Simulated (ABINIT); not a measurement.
# Beyond one shot: Cl (Cmce), part 2 of 2

Aim: iterate the self-energy on Cl (Cmce) and follow the gap from cycle to cycle.

ABINIT 10.8.3; PBE and many-body steps on it, plane waves. Known limits of the many-body steps: not at the basis limit; coarse k mesh.

So far. Step 8 (evGW0, cycle 4): Against the cycle before, the gap moves by −0.004 eV. Step 11 (evGW, cycle 1): Against G0W0 in ABINIT (4×4×2 mesh, 155 bands, screening to 130.6 eV, Godby-Needs plasmon pole), the gap moves by +1.114 eV.

**14. evGW, cycle 2**

This step: evGW on PBE, plane waves, norm-conserving pseudopotentials.

run.abi reads:

```
acell 3*1.0 Angstrom
rprim 
  3.145000000000 -2.250000000000 0.000000000000
  3.145000000000 2.250000000000 0.000000000000
  0.000000000000 0.000000000000 8.210000000000
ntypat 1
znucl 17
natom 4
typat 1 1 1 1
xred 
  0.870000000000 0.130000000000 0.100000000000
  0.630000000000 0.370000000000 0.600000000000
  0.130000000000 0.870000000000 0.900000000000
  0.370000000000 0.630000000000 0.400000000000
pp_dirpath "pseudos"
pseudos "Cl.upf"
ecut 25
ngkpt 4 4 2
nshiftk 1
shiftk 0 0 0
kptopt 1
chksymbreak 0
istwfk *1
occopt 1
irdwfk 1
optdriver 4
nband 155
gwcalctyp 10
ecutsigx 25
symsigma 1
nkptgw 14
kptgw 
  0.0000000000 0.0000000000 0.0000000000
  0.2500000000 0.0000000000 0.0000000000
  0.5000000000 0.0000000000 0.0000000000
  0.2500000000 0.2500000000 0.0000000000
  0.5000000000 0.2500000000 0.0000000000
  -0.2500000000 0.2500000000 0.0000000000
  0.5000000000 0.5000000000 0.0000000000
  0.0000000000 0.0000000000 0.5000000000
  0.2500000000 0.0000000000 0.5000000000
  0.5000000000 0.0000000000 0.5000000000
  0.2500000000 0.2500000000 0.5000000000
  0.5000000000 0.2500000000 0.5000000000
  -0.2500000000 0.2500000000 0.5000000000
  0.5000000000 0.5000000000 0.5000000000
bdgw 
  5 18
  5 18
  5 18
  5 18
  5 18
  5 18
  5 18
  5 18
  5 18
  5 18
  5 18
  5 18
  5 18
  5 18
ecuteps 4.8
irdscr 1
ppmodel 1
irdqps 1
indata_prefix "in"
outdata_prefix "out"
tmpdata_prefix "tmp"
```

On the command line:

```bash
OMP_NUM_THREADS=1 mpirun -n 4 abinit run.abi > log
```

The job ended after 22 min (4 MPI ranks of Arm Neoverse V1, shared host; peak memory 2.4 GiB; 86 min of CPU time).

This step gave:

* quasiparticle gap on the mesh: 6.803 eV
* gap of the density functional on the mesh: 2.469 eV
* k of the valence top: 0.5, 0, 0.5
* k of the conduction bottom: 0, 0, 0
* least direct quasiparticle gap on the computed points: 6.963 eV

Against the cycle before, the gap moves by +0.058 eV.

**15. Screening, 4×4×2 mesh, 155 bands, screening to 130.6 eV**

This step: RPA screening on PBE, plane waves, norm-conserving pseudopotentials.

run.abi reads:

```
acell 3*1.0 Angstrom
rprim 
  3.145000000000 -2.250000000000 0.000000000000
  3.145000000000 2.250000000000 0.000000000000
  0.000000000000 0.000000000000 8.210000000000
ntypat 1
znucl 17
natom 4
typat 1 1 1 1
xred 
  0.870000000000 0.130000000000 0.100000000000
  0.630000000000 0.370000000000 0.600000000000
  0.130000000000 0.870000000000 0.900000000000
  0.370000000000 0.630000000000 0.400000000000
pp_dirpath "pseudos"
pseudos "Cl.upf"
ecut 25
ngkpt 4 4 2
nshiftk 1
shiftk 0 0 0
kptopt 1
chksymbreak 0
istwfk *1
occopt 1
irdwfk 1
optdriver 3
nband 155
ecuteps 4.8
inclvkb 2
awtr 1
symchi 1
gwcalctyp 10
mbpt_sciss 4.463 eV
nqptdm 1
qptdm 
  0 0 0
indata_prefix "in"
outdata_prefix "out"
tmpdata_prefix "tmp"
```

It took 28 s on 4 MPI ranks; peak memory 1.9 GiB.

Numbers from this step:

```yaml
eps_infinity_with_local_fields_on_this_mesh_along_the_program_s_q_direction: 2.163
the_same_without_local_fields: 2.537
plasma_frequency: 18.23 eV
plane_waves_in_the_screening_matrix: 403
```

This screening uses the functional's bands under a rigid shift, the mean opening of the cycle before.

**16. Screening, 4×4×2 mesh, 155 bands, screening to 130.6 eV**

This step: RPA screening on PBE from quasiparticle energies, plane waves, norm-conserving pseudopotentials.

run.abi: that of step 15 with these lines changed.

```diff
@@ -31,7 +31,19 @@
 symchi 1
+irdqps 1
 gwcalctyp 10
-mbpt_sciss 4.463 eV
-nqptdm 1
+nqptdm 13
 qptdm 
-  0 0 0
+  0.2500000000 0.0000000000 0.0000000000
+  0.5000000000 0.0000000000 0.0000000000
+  0.2500000000 0.2500000000 0.0000000000
+  0.5000000000 0.2500000000 0.0000000000
+  -0.2500000000 0.2500000000 0.0000000000
+  0.5000000000 0.5000000000 0.0000000000
+  0.0000000000 0.0000000000 0.5000000000
+  0.2500000000 0.0000000000 0.5000000000
+  0.5000000000 0.0000000000 0.5000000000
+  0.2500000000 0.2500000000 0.5000000000
+  0.5000000000 0.2500000000 0.5000000000
+  -0.2500000000 0.2500000000 0.5000000000
+  0.5000000000 0.5000000000 0.5000000000
 indata_prefix "in"
```

mrgscr.stdin reads:

```
2
merged
q0_SCR
out_SCR
1
```

On the command line:

```bash
OMP_NUM_THREADS=1 mpirun -n 4 abinit run.abi > log; mrgscr < mrgscr.stdin
```

It took 2.2 min on 4 MPI ranks; peak memory 1.8 GiB; 8.8 min of CPU time.

This step gave:

```
plasma frequency                    : 18.23 eV
plane waves in the screening matrix : 403
```

This screening reads the quasiparticle levels of the cycle before.

**17. evGW, cycle 3**

This step: evGW on PBE, plane waves, norm-conserving pseudopotentials.

run.abi: that of step 16 with these lines changed.

```diff
@@ -25,12 +25,10 @@
 irdwfk 1
-optdriver 3
+optdriver 4
 nband 155
-ecuteps 4.8
-inclvkb 2
-awtr 1
-symchi 1
-irdqps 1
 gwcalctyp 10
-nqptdm 13
-qptdm 
+ecutsigx 25
+symsigma 1
+nkptgw 14
+kptgw 
+  0.0000000000 0.0000000000 0.0000000000
   0.2500000000 0.0000000000 0.0000000000
@@ -48,2 +46,21 @@
   0.5000000000 0.5000000000 0.5000000000
+bdgw 
+  5 18
+  5 18
+  5 18
+  5 18
+  5 18
+  5 18
+  5 18
+  5 18
+  5 18
+  5 18
+  5 18
+  5 18
+  5 18
+  5 18
+ecuteps 4.8
+irdscr 1
+ppmodel 1
+irdqps 1
 indata_prefix "in"
```

On the command line:

```bash
OMP_NUM_THREADS=1 mpirun -n 4 abinit run.abi > log
```

Run time: 22 min. Hardware: 4 MPI ranks; peak memory 2.4 GiB; 87 min of CPU time.

This step gave:

| Quantity | Value |
| --- | --- |
| quasiparticle gap on the mesh | 6.807 eV |
| gap of the density functional on the mesh | 2.469 eV |
| k of the valence top | 0.5, 0, 0.5 |
| k of the conduction bottom | 0, 0, 0 |
| least direct quasiparticle gap on the computed points | 6.968 eV |

Against the cycle before, the gap moves by +0.004 eV.

**18. Side by side**

Times are wall times on 4 MPI ranks of Arm Neoverse V1, shared host, good to a factor of about two. A run's time includes the screening step that it read.

```
           run   mesh  bands  screening cutoff (eV)  DFT gap (eV)  gap on the mesh (eV)  direct (eV)  ε∞ used    time
          G0W0  4×4×2    155                  130.6         2.469                 5.631        5.684     2.81   3 min
evGW0, cycle 1  4×4×2    155                  130.6         2.469                 6.344        6.512     2.81  24 min
evGW0, cycle 2  4×4×2    155                  130.6         2.469                 5.945        6.105     2.81  24 min
evGW0, cycle 3  4×4×2    155                  130.6         2.469                 5.984        6.146     2.81  24 min
evGW0, cycle 4  4×4×2    155                  130.6         2.469                 5.980        6.141     2.81  24 min
 evGW, cycle 1  4×4×2    155                  130.6         2.469                 6.745        6.903     2.24  24 min
 evGW, cycle 2  4×4×2    155                  130.6         2.469                 6.803        6.963     2.17  24 min
 evGW, cycle 3  4×4×2    155                  130.6         2.469                 6.807        6.968     2.16  24 min
```

**19. Summary of results**

```yaml
g0w0: 5.631 eV
evgw0_cycle_1: 6.344 eV
evgw0_cycle_2: 5.945 eV
evgw0_cycle_3: 5.984 eV
evgw0_cycle_4: 5.980 eV
evgw_cycle_1: 6.745 eV
evgw_cycle_2: 6.803 eV
evgw_cycle_3: 6.807 eV
known_limits: not at the basis limit; coarse k mesh
```

**Reading.** Only the bands that the input lists are updated; the others, empty or deep, keep the functional's energies or take a rigid shift. The evGW loop starts from the last levels of evGW0, so its cycles and time come on top of those. evGW0 ends at 5.98 eV, +0.35 eV from G0W0, after 4 cycles that took 87 min beside the first screening; the last moved the gap by 0.004 eV. evGW ends at 6.81 eV, +1.18 eV from G0W0, after 3 cycles that took 72 min beside the first screening; the last moved the gap by 0.004 eV. The first cycle of evGW0 takes the full correction, without the factor Z, so it overshoots the one-shot value. Bands and cutoff are finite, so the gap is not at the basis limit. The miss can reach some tenths of an eV and take either sign; the mesh is an error of its own. The 4×4×2 mesh is coarse for this cell, which bears on the long-range parts of exchange and screening. In the updated screening the q = 0 part is built from Kohn-Sham bands under a rigid shift, the other q from the quasiparticle levels.

[Paths, hosts, dates, memory and timing lines, banners, echoed tables and standing remarks are left out of the program output.]

[Logs are printed without paths, hosts, clocks, repeated set-up lines and the standing remarks that a program may print on its own settings, such as how far it seeks lower states.]

[Runs of the session that timed out or met a known fault of the program may be left out.]

[Hosts, paths, dates, database ids (printed as entryN), source tags and the programs' standing remarks are cut or masked in the printed files.]

[G0W0 gaps are taken among the corrected bands and points alone; a level outside them can change the order at an edge.]

[Where the unnamed code stands beside ABINIT at settings called matched, ABINIT's density can come from a denser mesh and the files from another edition; pairs whose starting gaps differed by over 0.03 eV were left out, so agreement reads better than it is.]
